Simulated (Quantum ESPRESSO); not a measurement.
# Angle-resolved view of monolayer AsP, part 5 of 10

Wanted: the bands by layer, the work function or ionisation potential, and valence spectra of monolayer AsP.

Quantum ESPRESSO 7.5; DFT, PBEsol, plane waves, ultrasoft GBRV pseudopotentials, scalar-relativistic (the session's first sound run).

So far, work function, upper face (eV): step 5 (planar potential and vacuum level) 4.08.

## 6. Projected DOS and spectra (continued)

Maxima picked by a test of local sharpness, so broad peaks and shoulders can be missing; peaks within 0.45 eV of a curve's cut are left out. Valence peaks, by row:

```csv
photon energy (eV),binding energy (eV),height (% of the maximum within 13 eV),main shell,its share (%)
21.2,4.836,69.17,As 4p,74.01
21.2,2.436,100,As 4p,80.14
21.2,1.386,56.82,As 4p,74.37
40.8,12.69,57.28,P 3s,57.15
40.8,9.986,54.62,P 3s,49.6
40.8,4.936,76.62,P 3p,46.36
40.8,3.536,71.05,P 3p,44.28
40.8,2.436,100,As 4p,43.79
40.8,1.386,66.57,P 3p,43.15
60,12.64,62.45,P 3s,51.99
60,10.04,61.07,P 3s,43.45
60,4.886,85.47,P 3p,76.64
60,3.636,76.05,P 3p,76.94
60,2.436,100,P 3p,72.28
60,1.386,73.41,P 3p,71.69
1487,12.64,76.97,As 4s,54.73
1487,10.14,74.36,As 4s,58.6
1487,4.986,70.04,As 4p,56.44
1487,3.436,67.17,As 4p,63.55
1487,2.436,100,As 4p,62.62
1487,1.386,62.5,As 4p,52.84
9252,12.59,100,As 4s,75.5
9252,10.19,98.57,As 4s,79.55
9252,6.836,34.14,As 4s,57.99
9252,5.086,44.2,As 4s,43.24
9252,3.486,39.14,As 4p,47.29
9252,2.386,62.65,As 4p,43.62
9252,1.436,41.89,As 4s,45.78
```

Shapes are the site's partial DOS without matrix elements, which overweights lines from ligand s bands. Intensity against emission energy less the core level's binding energy, zero at the Fermi level; read off at these points; 7 of 10 lines; values in % of the unpolarised maximum:

```csv
emission energy less the core level's binding energy (eV),As K-beta valence,"As K-beta valence, E along x","As K-beta valence, E along y","As K-beta valence, E along z",As L3-N1,P K-beta,"P K-beta, E along x"
-15.0,8.85,9.46,9.34,7.74,48.1,6.49,6.12
-14.0,11.7,13.1,12.4,9.73,69.2,10.2,10.2
-13.0,13.9,16.2,14.0,11.4,94.1,13.8,14.2
-12.0,14.9,18.0,14.5,12.3,93.9,13.5,16.6
-11.0,16.6,19.8,16.6,13.5,87.4,14.4,19.1
-10.0,20.2,23.9,21.3,15.5,95.3,20.4,19.1
-9.0,24.1,28.3,26.6,17.4,61.1,15.7,12.6
-8.0,28.7,32.1,32.6,21.5,41.9,14.9,12.9
-7.0,39.9,44.1,44.7,30.9,33.2,24.4,26.5
-6.0,60.2,65.7,65.0,50.0,28.6,56.1,62.7
-5.0,80.0,81.0,83.9,75.1,28.1,91.5,84.0
-4.3,87.9,83.4,90.9,89.3,24.5,90.0,93.7
-4.0,90.6,83.3,92.4,96.0,23.9,88.1,94.4
-3.0,99.4,80.2,94.3,124,26.8,89.2,92.7
-2.8,100.0,78.7,93.8,127,28.8,94.2,90.7
-2.6,99.4,76.9,92.5,129,30.6,98.9,92.5
-2.0,90.1,66.8,82.6,121,29.2,84.0,73.7
-1.0,62.1,42.7,56.0,87.4,18.8,58.8,30.5
0.0,34.3,23.1,30.5,49.1,7.65,15.2,7.51
1.0,18.3,12.9,16.6,25.1,3.72,5.01,3.72
```

Sums over each group's atoms; left-over states aren't shared out by site. Site centres, by row:

```csv
group,element,shell,occupied states,centre of occupied part (eV),centre up to the window's top (eV)
layer 1,As,4s,1.769,-10.24,-9.155
layer 1,As,4p,3.137,-4.625,-1.894
layer 1,P,3s,1.656,-9.876,-8.296
layer 1,P,3p,3.318,-4.886,-2.292
layer 2,P,3s,1.656,-9.876,-8.296
layer 2,P,3p,3.318,-4.886,-2.292
layer 2,As,4s,1.769,-10.24,-9.155
layer 2,As,4p,3.137,-4.625,-1.894
```

Broadened DOS, unweighted empty DOS against E, zero at the Fermi level; read off at these points:

E (eV), broadened DOS, unweighted empty DOS (states/eV/cell) and a bar:
```
    -0.96       0.00 
    -0.86       0.00 
    -0.66       0.00 
    -0.56       0.00 
    -0.46       0.01 
    -0.36       0.03 
    -0.16       0.14 #
    -0.06       0.23 ##
     0.04       0.33 ###
     0.24       0.60 #####
     0.34       0.79 #######
     0.44       1.00 ########
     0.64       1.41 ############
     0.74       1.60 #############
     0.84       1.79 ###############
     0.94       2.00 #################
     1.14       2.47 #####################
     1.24       2.71 #######################
     1.34       2.93 #########################
     1.54       3.19 ###########################
     1.64       3.22 ###########################
     1.74       3.20 ###########################
     1.94       3.17 ###########################
     2.04       3.12 ##########################
     2.14       3.01 #########################
     2.24       2.86 ########################
     2.44       2.57 ######################
     2.54       2.44 ####################
     2.64       2.29 ###################
     2.84       1.95 ################
     2.94       1.89 ################
     3.04       1.97 #################
     3.24       2.49 #####################
     3.34       2.79 #######################
     3.44       3.08 ##########################
     3.54       3.36 ############################
     3.74       3.58 ##############################
     3.84       3.40 #############################
```

The spectra weight each projected shell by its atomic cross section (Dirac–Hartree–Slater) and angular factor, for linear light with the analyser at 30° from the polarisation. Broadening, on top of any smearing of the DOS itself: a Gaussian of 0.3 eV and a Lorentzian of 0.2 eV plus 0.08 times the binding energy (full widths), Fermi edge at 77 K. Each atom is damped by exp[−depth/(λ cos θ)], θ = 0° from the normal, λ from the universal curve. Curves are cut 10 eV under the photon energy, above any shell that the free atom's threshold puts out of reach, or at the lower edge of the window: 11.2 eV at 21.2 eV, 15.8 eV at 40.8 eV, 15.8 eV at 60 eV, 15.8 eV at 1486.7 eV and 15.8 eV at 9251.7 eV. Dipole terms alone, which is rough above 3 keV; no background, satellites or final-state effects.

Share of each shell in the spectrum's area (%), by photon energy:

```csv
shell,21.2 eV,40.8 eV,60 eV,1486.7 eV,9251.7 eV
As 4s,0.1,13.8,16.0,33.7,62.9
As 4p,75.6,24.6,5.1,31.8,14.6
P 3s,1.4,33.6,31.1,25.9,21.5
P 3p,22.9,28.0,47.8,8.5,1.0
```

Cross sections used, in Mb an electron:

```csv
shell,21.2 eV,40.8 eV,60 eV,1486.7 eV,9251.7 eV
As 4s,0.0061,0.082,0.085,9.1e-4,2.0e-5
As 4p,1.3,0.10,0.033,5.2e-4,3.5e-6
P 3s,0.075,0.21,0.18,7.5e-4,7.2e-6
P 3p,0.40,0.15,0.17,1.6e-4,2.9e-7
```

The DOS rests on a finite mesh, so a small value at the Fermi level is uncertain. At the Fermi level the DOS is 0.70 states/eV a cell, and on the broadened curves As 4p holds 47 % of the total there.

## 7. Bands by layer

The bands are solved at chosen points on the fixed potential, and their plane-wave coefficients give each state's share by layer.

Contents of bands.in:

```
&control
  calculation = 'bands'
  prefix = 'pes'
  outdir = './tmp'
  pseudo_dir = './pp'
  verbosity = 'high'
/
&system
  ibrav = 0
  nat = 4
  ntyp = 2
  ecutwfc = 40.0
  ecutrho = 200.0
  occupations = 'smearing'
  nbnd = 18
  smearing = 'fd'
  degauss = 0.00147
/
&electrons
  conv_thr = 2.4e-08
  mixing_beta = 0.3
  electron_maxstep = 120
  mixing_mode = 'local-TF'
  diago_full_acc = .true.
/
ATOMIC_SPECIES
As 74.9216 as_pbesol_v1.uspp.F.UPF
P 30.9738 p_pbesol_v1.5.uspp.F.UPF
CELL_PARAMETERS angstrom
 3.533774660 0.000000000 0.000000000
 0.000000000 4.118284280 0.000000000
 0.000000000 0.000000000 17.386144490
ATOMIC_POSITIONS crystal
As 0.000000000 0.381617400 0.570269050
P 0.500000000 -0.002217680 0.562076740
P 0.500000000 0.905122520 0.437923330
As 0.000000000 0.521287880 0.429730890
K_POINTS crystal
48
 0.50000000 0.00000000 0.00000000 1
 0.45833333 0.00000000 0.00000000 1
 0.41666667 0.00000000 0.00000000 1
 0.37500000 0.00000000 0.00000000 1
 0.33333333 0.00000000 0.00000000 1
 0.29166667 0.00000000 0.00000000 1
 ! [... 40 more points ...]
 0.50000000 0.08333333 0.00000000 1
 0.50000000 0.04166667 0.00000000 1
```

Started as:

```
$ OMP_NUM_THREADS=1 mpirun -n 4 pw.x -nk 4 -in bands.in > bands.out
```

Output:

```text
[banner, memory and clock lines left out]
Program PWSCF v.7.5 starts

          URL

     Atomic positions and unit cell read from directory:
     ./tmp/pes.save/

     Message from routine setup:
     using ibrav=0 with symmetry is DISCOURAGED, use correct ibrav instead

     G-vector sticks info

     bravais-lattice index     =            0
     lattice parameter (alat)  =       6.6779  a.u.
     unit-cell volume          =    1707.4778 (a.u.)^3
     number of atoms/cell      =            4
     number of atomic types    =            2
     number of electrons       =        20.00
     number of Kohn-Sham states=           18
     kinetic-energy cutoff     =      40.0000  Ry
     charge density cutoff     =     200.0000  Ry
     Exchange-correlation= SLA  PW   PSX  PSC
                           (   1   4  10   8   0   0   0)

     celldm(1)=   6.677866  celldm(2)=   0.000000  celldm(3)=   0.000000
     celldm(4)=   0.000000  celldm(5)=   0.000000  celldm(6)=   0.000000

     crystal axes: (cart. coord. in units of alat)
               a(1) = (   1.000000   0.000000   0.000000 )
               a(2) = (   0.000000   1.165407   0.000000 )
               a(3) = (   0.000000   0.000000   4.919992 )

     reciprocal axes: (cart. coord. in units 2 pi/alat)
               b(1) = (  1.000000  0.000000  0.000000 )
               b(2) = (  0.000000  0.858070  0.000000 )
               b(3) = (  0.000000  0.000000  0.203252 )

     PseudoPot. # 1 for As read from file:
     ./pp/as_pbesol_v1.uspp.F.UPF
     Pseudo is Ultrasoft + core correction, Zval =  5.0
     Generated by new atomic code, or converted to UPF format
     Using radial grid of  875 points,  6 beta functions with:
                l(1) =   0
                l(2) =   0
                l(3) =   1
                l(4) =   1
                l(5) =   2
                l(6) =   2
     Q(r) pseudized with  8 coefficients,  rinner =    1.300   1.300   1.300
                                                       1.300   1.300

     PseudoPot. # 2 for P  read from file:
     ./pp/p_pbesol_v1.5.uspp.F.UPF
     Pseudo is Ultrasoft + core correction, Zval =  5.0
     Generated by new atomic code, or converted to UPF format
     Using radial grid of  903 points,  6 beta functions with:
                l(1) =   0
                l(2) =   0
                l(3) =   1
                l(4) =   1
                l(5) =   2
                l(6) =   2
     Q(r) pseudized with  8 coefficients,  rinner =    1.300   1.300   1.300
                                                       1.300   1.300

     atomic species   valence    mass     pseudopotential
     As                5.00    74.92160     As( 1.00)
     P                 5.00    30.97380     P ( 1.00)

      2 Sym. Ops. (no inversion) found

                                    s                        frac. trans.

      isym =  1     identity

 cryst.   s( 1) = (     1          0          0      )
                  (     0          1          0      )
                  (     0          0          1      )

 cart.    s( 1) = (  1.0000000  0.0000000  0.0000000 )
                  (  0.0000000  1.0000000  0.0000000 )
                  (  0.0000000  0.0000000  1.0000000 )

      isym =  2     inv. 180 deg rotation - cart. axis [1,0,0]

 cryst.   s( 2) = (    -1          0          0      )
                  (     0          1          0      )
                  (     0          0          1      )

 cart.    s( 2) = ( -1.0000000  0.0000000  0.0000000 )
                  (  0.0000000  1.0000000  0.0000000 )
                  (  0.0000000  0.0000000  1.0000000 )

   Cartesian axes

     site n.     atom                  positions (alat units)
         1        As     tau(   1) = (   0.0000000   0.4447394   2.8057194  )
         2        P      tau(   2) = (   0.5000000  -0.0025845   2.7654133  )
         3        P      tau(   3) = (   0.5000000   1.0548358   2.1545795  )
         4        As     tau(   4) = (   0.0000000   0.6075123   2.1142727  )

   Crystallographic axes

     site n.     atom                  positions (cryst. coord.)
         1        As     tau(   1) = (  0.0000000  0.3816174  0.5702690  )
         2        P      tau(   2) = (  0.5000000 -0.0022177  0.5620767  )
         3        P      tau(   3) = (  0.5000000  0.9051225  0.4379233  )
         4        As     tau(   4) = (  0.0000000  0.5212879  0.4297309  )

     number of k points=    48  Fermi-Dirac smearing, width (Ry)=  0.0015
                       cart. coord. in units 2pi/alat
        k(    1) = (   0.5000000   0.0000000   0.0000000), wk =   0.0416667
        k(    2) = (   0.4583333   0.0000000   0.0000000), wk =   0.0416667
        k(    3) = (   0.4166667   0.0000000   0.0000000), wk =   0.0416667
        k(    4) = (   0.3750000   0.0000000   0.0000000), wk =   0.0416667
        k(    5) = (   0.3333333   0.0000000   0.0000000), wk =   0.0416667
        k(    6) = (   0.2916667   0.0000000   0.0000000), wk =   0.0416667
        k(    7) = (   0.2500000   0.0000000   0.0000000), wk =   0.0416667
        k(    8) = (   0.2083333   0.0000000   0.0000000), wk =   0.0416667
        k(    9) = (   0.1666667   0.0000000   0.0000000), wk =   0.0416667
        k(   10) = (   0.1250000   0.0000000   0.0000000), wk =   0.0416667
        k(   11) = (   0.0833333   0.0000000   0.0000000), wk =   0.0416667
        k(   12) = (   0.0416667   0.0000000   0.0000000), wk =   0.0416667
        k(   13) = (   0.0000000   0.0000000   0.0000000), wk =   0.0416667
        k(   14) = (   0.0000000   0.0357529   0.0000000), wk =   0.0416667
        k(   15) = (   0.0000000   0.0715058   0.0000000), wk =   0.0416667
        k(   16) = (   0.0000000   0.1072587   0.0000000), wk =   0.0416667
[...]
cryst. coord.
[...]
k(   41) = (   0.5000000   0.3333333   0.0000000), wk =   0.0416667
        k(   42) = (   0.5000000   0.2916667   0.0000000), wk =   0.0416667
        k(   43) = (   0.5000000   0.2500000   0.0000000), wk =   0.0416667
        k(   44) = (   0.5000000   0.2083333   0.0000000), wk =   0.0416667
        k(   45) = (   0.5000000   0.1666667   0.0000000), wk =   0.0416667
        k(   46) = (   0.5000000   0.1250000   0.0000000), wk =   0.0416667
        k(   47) = (   0.5000000   0.0833333   0.0000000), wk =   0.0416667
        k(   48) = (   0.5000000   0.0416667   0.0000000), wk =   0.0416667

     Dense  grid:    81511 G-vectors     FFT dimensions: (  32,  36, 150)

     Smooth grid:    58393 G-vectors     FFT dimensions: (  27,  32, 135)

     Dynamical RAM for                 wfc:       2.00 MB

     Dynamical RAM for     wfc (w. buffer):       2.00 MB

     Dynamical RAM for           str. fact:       2.49 MB

     Dynamical RAM for           local pot:       0.00 MB

     Dynamical RAM for          nlocal pot:       8.01 MB

     Dynamical RAM for                qrad:       2.27 MB

     Dynamical RAM for          rho,v,vnew:       7.69 MB

     Dynamical RAM for           G-vectors:       5.11 MB

     Dynamical RAM for          h,s,v(r/c):       0.06 MB

     Dynamical RAM for          <psi|beta>:       0.02 MB

     Dynamical RAM for                 psi:       4.01 MB

     Dynamical RAM for                hpsi:       4.01 MB

     Dynamical RAM for                spsi:       4.01 MB

     Dynamical RAM for      wfcinit/wfcrot:       4.01 MB

     Dynamical RAM for           addusdens:      59.39 MB

     The potential is recalculated from file :
     ./tmp/pes.save/charge-density

     negative rho (up, down):  2.907E-04 0.000E+00
     Starting wfcs are   16 randomized atomic wfcs +    2 random wfcs

     Band Structure Calculation
     Davidson diagonalization with overlap

     Computing kpt #:     1  of    12 on this pool

     Computing kpt #:     2  of    12 on this pool

     Computing kpt #:     3  of    12 on this pool

     Computing kpt #:     4  of    12 on this pool

     Computing kpt #:     5  of    12 on this pool

     Computing kpt #:     6  of    12 on this pool

     Computing kpt #:     7  of    12 on this pool

     Computing kpt #:     8  of    12 on this pool

     Computing kpt #:     9  of    12 on this pool
     c_bands:  1 eigenvalues not converged

     Computing kpt #:    10  of    12 on this pool

     Computing kpt #:    11  of    12 on this pool

     Computing kpt #:    12  of    12 on this pool

     ethr =  1.20E-10,  avg # of iterations = 86.0

     End of band structure calculation

          k = 0.5000 0.0000 0.0000 (  7278 PWs)   bands (ev):

   -13.2850 -13.2272 -10.8289 -10.0498  -5.0183  -4.0506  -3.4088  -3.2318
    -2.9212  -2.3042   0.5227   0.5565   0.6095   0.7429   1.8017   2.3985
     5.5430   6.0114

          k = 0.4583 0.0000 0.0000 (  7302 PWs)   bands (ev):

   -13.6423 -12.8480 -11.0082  -9.8407  -5.0676  -4.1053  -3.5222  -3.1643
    -2.8521  -2.2546   0.2599   0.4953   0.9157   0.9458   1.6172   2.6022
     5.3712   6.0259

          k = 0.4167 0.0000 0.0000 (  7296 PWs)   bands (ev):

   -14.0012 -12.4246 -11.3306  -9.4296  -5.1929  -4.2452  -3.7524  -2.9888
    -2.7542  -2.1388   0.0621   0.5086   1.2341   1.3064   1.3747   2.9709
     5.0512   5.7083

          k = 0.3750 0.0000 0.0000 (  7292 PWs)   bands (ev):

   -14.3319 -11.9906 -11.6587  -8.9564  -5.3518  -4.4240  -4.0092  -2.7646
    -2.7087  -2.0180   0.0076   0.6601   0.9911   1.6283   1.8436   3.3711
     4.7168   5.3290

          k = 0.3333 0.0000 0.0000 (  7270 PWs)   bands (ev):

   -14.6320 -11.9643 -11.5552  -8.4538  -5.5123  -4.6042  -4.2628  -2.7197
    -2.5678  -1.9089   0.1217   0.6954   0.9449   2.0700   2.3368   3.7702
     4.4014   4.9883

          k = 0.2917 0.0000 0.0000 (  7280 PWs)   bands (ev):

   -14.8997 -12.2395 -11.1297  -7.9372  -5.6566  -4.7595  -4.5001  -2.7640
    -2.4849  -1.7536   0.3856   0.4332   1.3202   2.5475   2.8283   4.1167
     4.1440   4.6878

          k = 0.2500 0.0000 0.0000 (  7273 PWs)   bands (ev):

   -15.1338 -12.4808 -10.7281  -7.4213  -5.7778  -4.8690  -4.7138  -2.8133
    -2.5216  -1.5354   0.2014   0.7525   1.7479   3.0473   3.2281   3.8682
     4.4076   4.4835

          k = 0.2083 0.0000 0.0000 (  7261 PWs)   bands (ev):

   -15.3333 -12.6867 -10.3662  -6.9243  -5.8762  -4.9149  -4.8994  -2.8431
    -2.6132  -1.3052   0.0030   1.1760   2.1633   3.1798   3.5541   3.6462
     4.2039   4.6062

          k = 0.1667 0.0000 0.0000 (  7291 PWs)   bands (ev):

[...]
4.0470   4.5607

          k = 0.1250 0.0000 0.0000 (  7293 PWs)   bands (ev):

[...]
4.4307   4.4946

          k = 0.0833 0.0000 0.0000 (  7299 PWs)   bands (ev):

[...]
4.3334   4.8663

          k = 0.0417 0.0000 0.0000 (  7295 PWs)   bands (ev):

[...]
4.2739   5.1234

          k = 0.0000 0.0000 0.0000 (  7325 PWs)   bands (ev):

[...]
4.2537   5.1874

          k = 0.0000 0.0358 0.0000 (  7319 PWs)   bands (ev):

[...]
4.2679   5.1535

          k = 0.0000 0.0715 0.0000 (  7329 PWs)   bands (ev):

[...]
k = 0.0000 0.1073 0.0000 (  7315 PWs)   bands (ev):

[...]
k = 0.5000 0.2860 0.0000 (  7312 PWs)   bands (ev):

[...]
5.2742   5.7370

          k = 0.5000 0.2503 0.0000 (  7290 PWs)   bands (ev):

[...]
4.7718   5.3741

          k = 0.5000 0.2145 0.0000 (  7300 PWs)   bands (ev):

[...]
4.6398   5.2558

          k = 0.5000 0.1788 0.0000 (  7288 PWs)   bands (ev):

[...]
4.7938   5.3454

          k = 0.5000 0.1430 0.0000 (  7272 PWs)   bands (ev):

   -13.1685 -13.0961 -10.7754  -9.9810  -5.5296  -5.1034  -4.1289  -3.8549
    -2.6053  -2.3527   0.6515   0.7491   1.8202   2.4406   2.7342   2.8131
     5.0039   5.5425

          k = 0.5000 0.1073 0.0000 (  7280 PWs)   bands (ev):

   -13.2180 -13.1520 -10.7966 -10.0086  -5.3200  -4.7326  -3.9193  -3.7044
    -2.5534  -2.2154   0.3111   0.3755   1.8104   2.1310   2.1800   2.4458
     5.2213   5.7714

          k = 0.5000 0.0715 0.0000 (  7288 PWs)   bands (ev):

   -13.2548 -13.1933 -10.8138 -10.0307  -5.1548  -4.3842  -3.7016  -3.5722
    -2.5869  -2.1766   0.1786   0.2048   1.5436   1.6174   1.8127   2.4165
     5.4008   5.9412

          k = 0.5000 0.0358 0.0000 (  7288 PWs)   bands (ev):

   -13.2774 -13.2187 -10.8250 -10.0449  -5.0524  -4.1347  -3.5011  -3.3959
    -2.7531  -2.2466   0.2859   0.2936   1.0218   1.0985   1.8041   2.4029
     5.5090   6.0018

     XML data file, pseudopotentials, collected wavefunctions

                                        0.00s GPU  (    1194 calls)
```

It took 53 s on 4 MPI ranks of Arm Neoverse V2, shared host.

(Continued in part 6 of 10.)

[Logs are printed without paths, hosts, clocks, repeated set-up lines and the standing remarks that a program may print on its own settings, such as how far it seeks lower states.]

[Hosts, paths, dates, database ids (printed as entryN), source tags and the programs' standing remarks are cut or masked in the printed files.]

[Maps of the electrostatic potential energy from the unnamed code leave out the sawtooth potential of an applied field or a dipole correction, so their vacuum need not be flat; work functions include it.]
